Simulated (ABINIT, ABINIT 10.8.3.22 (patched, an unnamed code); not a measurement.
# LaAlH6 (R-3m): bands and cutoff in G0W0 with ABINIT

What does each rung of G0W0 on LaAlH6 (R-3m) cost, and what does it buy?

Main program and level: ABINIT 10.8.3.22 (patched build); PBEsol and many-body steps on it, plane waves.

## (1) The structure

Symmetry: R-3m, No. 166, trigonal system. The conventional cell has a = 6.516 Å, b = 6.516 Å, c = 6.291 Å, α = 90.00°, β = 90.00°, γ = 120.00°. La has 12 H at 2.44 Å nearest. Al has 6 H at 1.72 Å nearest. Nearest to H lie 1 Al at 1.72 Å and 5 H at 2.29 to 2.44 Å and 2 La at 2.44 Å. Farther neighbours are not listed.

The cell and positions are those that the Materials Project relaxed with its own functionals (PBE, PBE+U or r2SCAN), kept fixed. Spin-orbit coupling is left out unless a step names it.

## (2) Empty states on the mesh, 2×2×2 mesh, 147 bands

This step: ABINIT 10.8.3.22 (patched build); DFT, PBEsol, plane waves, norm-conserving pseudopotentials.

The sums over transitions need many empty states on a uniform mesh; this step solves for them.

run.abi reads:

```
acell 3*1.0 Angstrom
rprim 
  3.258000458606 1.881007441796 2.097130288200
  -3.258000458606 1.881007441796 2.097130288200
  -0.000000000000 -3.762014883593 2.097130288200
ntypat 3
znucl 57 13 1
natom 8
typat 1 2 3 3 3 3 3 3
xred 
  0.500000000000 0.500000000000 0.500000000000
  0.000000000000 0.000000000000 0.000000000000
  0.939950120000 0.291822870000 0.291822870000
  0.291822870000 0.939950120000 0.291822870000
  0.291822870000 0.291822870000 0.939950120000
  0.060049880000 0.708177130000 0.708177130000
  0.708177130000 0.060049880000 0.708177130000
  0.708177130000 0.708177130000 0.060049880000
pp_dirpath "pseudos"
pseudos "La.upf, Al.upf, H.upf"
ecut 50
ngkpt 2 2 2
nshiftk 1
shiftk 0 0 0
kptopt 1
chksymbreak 0
iscf -2
irdden 1
istwfk *1
nband 147
nbdbuf 12
tolwfr 1e-09
nstep 60
prtvol 0
indata_prefix "in"
outdata_prefix "out"
tmpdata_prefix "tmp"
```

Run with:

```
abinit run.abi > log
```

Numbers of over 12 decimals in the logs are rounded to 6 here.

What it wrote:

```text
.Version 10.8.3.22 of ABINIT. v10.8.2 released Aug 2026.

 Symmetries : space group R-3 m (#166); Bravais hR (rhombohedral)
[... echo of the input left out ...]
== DATASET  1 ==================================================================
-   mpi_nproc: 1, omp_nthreads: -1 (-1 if OMP is not activated)

--- !DatasetInfo
iteration_state: {dtset: 1, }
dimensions: {natom: 8, nkpt: 4, mband: 147, nsppol: 1, nspinor: 1, nspden: 1, mpw: 8790, }
cutoff_energies: {ecut:  50.0, pawecutdg:  -1.0, }
[...]
2.60892    2.60920    2.60920    2.65735    2.66928    2.66928    2.67425    2.68030
   2.68030    2.68173    2.71964    2.71964    2.75364    2.81290    2.81290    2.82698
   2.86709    2.92048    2.92682
 prteigrs : prtvol=0 or 1, do not print more k-points.

== END DATASET(S) ==============================================================
================================================================================

 -outvars: echo values of variables after computation  --------
            nband         147
             nkpt           4
          spgroup         166
 [... the other variables as echoed above ...]

 Calculation completed.
```

It took 2.9 min on 1 MPI rank of Arm Neoverse V1, shared host; peak memory 0.16 GiB.

Numbers from this step:

```yaml
gap: 2.302 eV
k_of_the_valence_top: 0.5, 0, 0
k_of_the_conduction_bottom: 0, 0, 0
least_direct_gap: 3.039 eV
k_points_computed: 4
lowest_point_of_the_top_converged_band_above_the_valence_top: 68.1248 eV
```

On this mesh the gap is 2.302 eV.

The density comes from a self-consistent run that is not shown.

## (3) Screening, 2×2×2 mesh, 25 bands, screening to 62.6 eV

The RPA dielectric matrix is built and inverted for each q.

This step: RPA screening on PBEsol, plane waves, norm-conserving pseudopotentials.

run.abi, as its differences from that of step 2:

```diff
@@ -26,10 +26,11 @@
 chksymbreak 0
-iscf -2
-irdden 1
 istwfk *1
-nband 147
-nbdbuf 12
-tolwfr 1e-09
-nstep 60
-prtvol 0
+occopt 1
+irdwfk 1
+optdriver 3
+nband 25
+ecuteps 2.3
+inclvkb 2
+awtr 1
+symchi 1
 indata_prefix "in"
```

Run with:

```
abinit run.abi > log
```

What it wrote:

```text
.Version 10.8.3.22 of ABINIT. v10.8.2 released Aug 2026.

 Symmetries : space group R-3 m (#166); Bravais hR (rhombohedral)
[... echo of the input left out ...]
== DATASET  1 ==================================================================
-   mpi_nproc: 1, omp_nthreads: -1 (-1 if OMP is not activated)

--- !DatasetInfo
iteration_state: {dtset: 1, }
dimensions: {natom: 8, nkpt: 4, mband: 25, nsppol: 1, nspinor: 1, nspden: 1, mpw: 8790, }
cutoff_energies: {ecut:  50.0, pawecutdg:  -1.0, }
electrons: {nelect:   2.00000000E+01, charge:   0.00000000E+00, occopt:   1.00000000E+00, tsmear:   1.00000000E-02, }

 SCREENING: Calculation of the susceptibility and dielectric matrices

 Based on a program developped by R.W. Godby, V. Olevano, G. Onida, and L. Reining.
 Incorporated in ABINIT by V. Olevano, G.-M. Rignanese, and M. Torrent.
.Using double precision arithmetic ; gwpc =  8

[... cell and pseudopotentials left out ...]
--------------------------------------------------------------------------------

 ==== K-mesh for the wavefunctions ====
 Number of points in the irreducible wedge :     4
[... list of points left out ...]
 Together with 12 symmetry operations and time-reversal symmetry
 yields     8 points in the full Brillouin Zone.

 ==== Q-mesh for the screening function ====
 Number of points in the irreducible wedge :     4
[... list of points left out ...]
 Together with 12 symmetry operations and time-reversal symmetry
 yields     8 points in the full Brillouin Zone.

 setmesh: FFT mesh size selected  =    32x   32x   32
          total number of points  =        32768

 vcoul_init : cutoff-mode = AUXILIARY_FUNCTION
 q-points for optical limit:   1
     1)      0.000010    0.000020    0.000030

- screening: taking advantage of time-reversal symmetry
- Maximum band index for partially occupied states nbvw = 10
- Remaining bands to be divided among processors   nbcw = 15
- Number of bands treated by each node ~15

 Number of electrons calculated from density =   20.0000; Expected =   20.0000
 average of density, n =  0.038434
 r_s =    1.8382
 omega_plasma =   18.9109 [eV]

 calculating chi0 at frequencies [eV] :
  1    0.000000E+00    0.000000E+00
  2    0.000000E+00    1.891094E+01

--------------------------------------------------------------------------------
  q-point number  1        q = ( 0.000000, 0.000000, 0.000000) [r.l.u.]
--------------------------------------------------------------------------------
[... chi0 elements left out ...]
 For q-point:  0.000010 0.000020 0.000030
  dielectric constant =   7.9921
  dielectric constant without local fields =   8.8162

  Average fulfillment of the sum rule on Im[epsilon] for q-point    1 :     22.33  [%]
[... wings left out ...]
  q-point number  2        q = ( 0.500000, 0.000000, 0.000000) [r.l.u.]
--------------------------------------------------------------------------------
[... chi0 elements left out ...]
  Average fulfillment of the sum rule on Im[epsilon] for q-point    2 :     41.24  [%]

 [... 2 further q-points ...]
```

Wall time 8 s (1 MPI rank); peak memory 0.28 GiB.

Numbers from this step:

```yaml
eps_infinity_with_local_fields_on_this_mesh_along_the_program_s_q_direction: 7.992
the_same_without_local_fields: 8.816
plasma_frequency: 18.91 eV
plane_waves_in_the_screening_matrix: 81
```

Local fields lower ε∞ by 9 %. On a Γ-centred mesh this coarse the value itself is usually too large, while a short band sum pulls it down.

## (4) 25 bands, 62.6 eV

The self-energy is evaluated for the states that the input lists, and the levels follow from it, in one-shot runs by the linearised quasiparticle equation.

This step: G0W0 on PBEsol, plane waves, norm-conserving pseudopotentials.

run.abi, as its differences from that of step 3:

```diff
@@ -29,8 +29,19 @@
 irdwfk 1
-optdriver 3
+optdriver 4
 nband 25
+gwcalctyp 0
+ecutsigx 50
+symsigma 1
+nkptgw 3
+kptgw 
+  0.5000000000 0.0000000000 0.0000000000
+  0.0000000000 0.0000000000 0.0000000000
+  0.5000000000 0.5000000000 0.0000000000
+bdgw 
+  9 12
+  8 12
+  9 12
 ecuteps 2.3
-inclvkb 2
-awtr 1
-symchi 1
+irdscr 1
+ppmodel 1
 indata_prefix "in"
```

Run with:

```
abinit run.abi > log
```

What it wrote:

```text
.Version 10.8.3.22 of ABINIT. v10.8.2 released Aug 2026.

 Symmetries : space group R-3 m (#166); Bravais hR (rhombohedral)
[... echo of the input left out ...]
== DATASET  1 ==================================================================
-   mpi_nproc: 1, omp_nthreads: -1 (-1 if OMP is not activated)

--- !DatasetInfo
iteration_state: {dtset: 1, }
dimensions: {natom: 8, nkpt: 4, mband: 25, nsppol: 1, nspinor: 1, nspden: 1, mpw: 8790, }
cutoff_energies: {ecut:  50.0, pawecutdg:  -1.0, }
electrons: {nelect:   2.00000000E+01, charge:   0.00000000E+00, occopt:   1.00000000E+00, tsmear:   1.00000000E-02, }

 SIGMA: Calculation of the GW corrections

 Based on a program developped by R.W. Godby, V. Olevano, G. Onida, and L. Reining.
 Incorporated in ABINIT by V. Olevano, G.-M. Rignanese, and M. Torrent.
.Using double precision arithmetic ; gwpc =  8

[... cell and pseudopotentials left out ...]
--------------------------------------------------------------------------------

 ==== K-mesh for the wavefunctions ====
 Number of points in the irreducible wedge :     4
[... list of points left out ...]
 Together with 12 symmetry operations and time-reversal symmetry
 yields     8 points in the full Brillouin Zone.

 ==== Q-mesh for screening function ====
 Number of points in the irreducible wedge :     4
[... list of points left out ...]
 Together with 12 symmetry operations and time-reversal symmetry
 yields     8 points in the full Brillouin Zone.

 vcoul_init : cutoff-mode = AUXILIARY_FUNCTION
 q-points for optical limit:   1
     1)      0.000010    0.000020    0.000030
 setmesh: FFT mesh size selected  =    54x   54x   54
          total number of points  =       157464

 Number of electrons calculated from density =   20.0000; Expected =   20.0000
 average of density, n =  0.038434
 r_s =    1.8382
 omega_plasma =   18.9109 [eV]

 === KS Band Gaps ===
  >>>> For spin  1
   Minimum direct gap =   3.0388 [eV], located at k-point      :   0.5000  0.5000  0.0000
   Fundamental gap    =   2.3022 [eV], Top of valence bands at :   0.5000  0.0000  0.0000
                                       Bottom of conduction at :   0.0000  0.0000  0.0000
 SIGMA fundamental parameters:
 PLASMON POLE MODEL  1
 number of plane-waves for SigmaX                 8773
 number of plane-waves for SigmaC and W             81
 number of plane-waves for wavefunctions          8773
 number of bands                                    25
 number of independent spin polarizations            1
 number of spinorial components                      1
 number of k-points in IBZ                           4
 number of q-points in IBZ                           4
 number of symmetry operations                      12
 number of k-points in BZ                            8
 number of q-points in BZ                            8
 number of frequencies for dSigma/dE                 9
 frequency step for dSigma/dE [eV]                0.25
 number of omega for Sigma on real axis              0
 max omega for Sigma on real axis  [eV]           0.00
 zcut for avoiding poles [eV]                     0.10

 EPSILON^-1 parameters (SCR file):
 dimension of the eps^-1 matrix on file             81
 dimension of the eps^-1 matrix used                81
 number of plane-waves for wavefunctions          8773
 number of bands                                    25
 number of q-points in IBZ                           4
 number of frequencies                               2
 number of real frequencies                          1
 number of imag frequencies                          1

 matrix elements of self-energy operator (all in [eV])

 Perturbative Calculation

--- !SelfEnergy_ee
iteration_state: {dtset: 1, }
kpoint     : [   0.500,    0.000,    0.000, ]
spin       : 1
KS_gap     :    3.078
QP_gap     :    4.291
Delta_QP_KS:    1.213
data: !SigmaeeData |
     Band     E0 <VxcDFT>   SigX SigC(E0)      Z dSigC/dE  Sig(E)    E-E0       E
        9   3.401 -12.049 -14.573   2.959   0.797  -0.255 -11.703   0.347   3.747
       10   3.747 -12.221 -14.608   2.903   0.800  -0.250 -11.808   0.413   4.160
       11   6.825 -10.138  -5.192  -2.946   0.813  -0.230  -8.512   1.626   8.451
       12   6.965 -14.189  -3.458  -5.603   0.728  -0.373 -10.454   3.735  10.700

--- !SelfEnergy_ee
iteration_state: {dtset: 1, }
kpoint     : [   0.000,    0.000,    0.000, ]
spin       : 1
KS_gap     :    3.975
QP_gap     :    5.725
Delta_QP_KS:    1.750
data: !SigmaeeData |
     Band     E0 <VxcDFT>   SigX SigC(E0)      Z dSigC/dE  Sig(E)    E-E0       E
        8   1.966 -11.363 -14.785   3.450   0.782  -0.278 -11.341   0.022   1.988
        9   1.966 -11.363 -14.785   3.450   0.782  -0.278 -11.341   0.022   1.988
[...]
--- !SelfEnergy_ee
iteration_state: {dtset: 1, }
kpoint     : [   0.500,    0.500,    0.000, ]
spin       : 1
KS_gap     :    3.039
QP_gap     :    4.557
Delta_QP_KS:    1.518
data: !SigmaeeData |
     Band     E0 <VxcDFT>   SigX SigC(E0)      Z dSigC/dE  Sig(E)    E-E0       E
[...]
10   3.090 -11.471 -14.221   2.927   0.797  -0.255 -11.330   0.141   3.230
       11   6.128 -10.055  -5.191  -2.840   0.820  -0.220  -8.396   1.659   7.787
       12   7.011 -14.961  -3.604  -5.895   0.717  -0.394 -11.043   3.917  10.928

== END DATASET(S) ==============================================================
================================================================================

 -outvars: echo values of variables after computation  --------
           etotal      0.0000000000E+00
            nband          25
             nkpt           4
          spgroup         166
 [... the other variables as echoed above ...]

 Calculation completed.
```

Run time: 5.9 s. Hardware: 1 MPI rank; peak memory 0.22 GiB.

This step gave:

```yaml
g0w0_gap_on_the_points_computed: 3.627 eV
starting_gap_on_the_mesh: 2.302 eV
k_of_the_valence_top: 0.5, 0, 0
k_of_the_conduction_bottom: 0.5, 0.5, 0
z_at_the_valence_top: 0.8
z_at_the_conduction_bottom: 0.82
least_direct_g0w0_gap_on_the_computed_points: 4.291 eV
```

The gap on the mesh goes from 2.30 eV to 3.63 eV, a correction of +1.32 eV.

## (5) Screening, 2×2×2 mesh, 61 bands, screening to 114.3 eV

This step: RPA screening on PBEsol, plane waves, norm-conserving pseudopotentials.

run.abi, as its differences from that of step 4:

```diff
@@ -29,19 +29,8 @@
 irdwfk 1
-optdriver 4
-nband 25
-gwcalctyp 0
-ecutsigx 50
-symsigma 1
-nkptgw 3
-kptgw 
-  0.5000000000 0.0000000000 0.0000000000
-  0.0000000000 0.0000000000 0.0000000000
-  0.5000000000 0.5000000000 0.0000000000
-bdgw 
-  9 12
-  8 12
-  9 12
-ecuteps 2.3
-irdscr 1
-ppmodel 1
+optdriver 3
+nband 61
+ecuteps 4.2
+inclvkb 2
+awtr 1
+symchi 1
 indata_prefix "in"
```

Run with:

```
abinit run.abi > log
```

What it wrote:

```text
.Version 10.8.3.22 of ABINIT. v10.8.2 released Aug 2026.

 Symmetries : space group R-3 m (#166); Bravais hR (rhombohedral)
[... echo of the input left out ...]
== DATASET  1 ==================================================================
-   mpi_nproc: 1, omp_nthreads: -1 (-1 if OMP is not activated)

--- !DatasetInfo
iteration_state: {dtset: 1, }
dimensions: {natom: 8, nkpt: 4, mband: 61, nsppol: 1, nspinor: 1, nspden: 1, mpw: 8790, }
cutoff_energies: {ecut:  50.0, pawecutdg:  -1.0, }
electrons: {nelect:   2.00000000E+01, charge:   0.00000000E+00, occopt:   1.00000000E+00, tsmear:   1.00000000E-02, }

 SCREENING: Calculation of the susceptibility and dielectric matrices

 Based on a program developped by R.W. Godby, V. Olevano, G. Onida, and L. Reining.
 Incorporated in ABINIT by V. Olevano, G.-M. Rignanese, and M. Torrent.
.Using double precision arithmetic ; gwpc =  8

[... cell and pseudopotentials left out ...]
--------------------------------------------------------------------------------

 ==== K-mesh for the wavefunctions ====
 Number of points in the irreducible wedge :     4
[... list of points left out ...]
 Together with 12 symmetry operations and time-reversal symmetry
 yields     8 points in the full Brillouin Zone.

 ==== Q-mesh for the screening function ====
 Number of points in the irreducible wedge :     4
[... list of points left out ...]
 Together with 12 symmetry operations and time-reversal symmetry
 yields     8 points in the full Brillouin Zone.

 setmesh: FFT mesh size selected  =    36x   36x   36
          total number of points  =        46656

 vcoul_init : cutoff-mode = AUXILIARY_FUNCTION
 q-points for optical limit:   1
     1)      0.000010    0.000020    0.000030

- screening: taking advantage of time-reversal symmetry
- Maximum band index for partially occupied states nbvw = 10
- Remaining bands to be divided among processors   nbcw = 51
- Number of bands treated by each node ~51

 Number of electrons calculated from density =   20.0000; Expected =   20.0000
 average of density, n =  0.038434
 r_s =    1.8382
 omega_plasma =   18.9109 [eV]

 calculating chi0 at frequencies [eV] :
  1    0.000000E+00    0.000000E+00
  2    0.000000E+00    1.891094E+01

--------------------------------------------------------------------------------
  q-point number  1        q = ( 0.000000, 0.000000, 0.000000) [r.l.u.]
--------------------------------------------------------------------------------
[... chi0 elements left out ...]
 For q-point:  0.000010 0.000020 0.000030
  dielectric constant =   8.1047
  dielectric constant without local fields =   8.9929

  Average fulfillment of the sum rule on Im[epsilon] for q-point    1 :     65.07  [%]
[... wings left out ...]
  q-point number  2        q = ( 0.500000, 0.000000, 0.000000) [r.l.u.]
--------------------------------------------------------------------------------
[... chi0 elements left out ...]
  Average fulfillment of the sum rule on Im[epsilon] for q-point    2 :     77.48  [%]

 [... 2 further q-points ...]
```

Elapsed: 21 s, on 1 MPI rank; peak memory 0.4 GiB.

Numbers from this step:

* ε∞ with local fields, on this mesh, along the program's q direction: 8.105
* the same without local fields: 8.993
* plasma frequency: 18.91 eV
* plane waves in the screening matrix: 213

[end of part 1 of 2]

[Paths, hosts, dates, memory and timing lines, banners, echoed tables and standing remarks are left out of the program output.]

[Logs are printed without paths, hosts, clocks, repeated set-up lines and the standing remarks that a program may print on its own settings, such as how far it seeks lower states.]

[Runs of the session that timed out or met a known fault of the program may be left out.]

[Hosts, paths, dates, database ids (printed as entryN), source tags and the programs' standing remarks are cut or masked in the printed files.]

[G0W0 gaps are taken among the corrected bands and points alone; a level outside them can change the order at an edge.]

[Where the unnamed code stands beside ABINIT at settings called matched, ABINIT's density can come from a denser mesh and the files from another edition; pairs whose starting gaps differed by over 0.03 eV were left out, so agreement reads better than it is.]
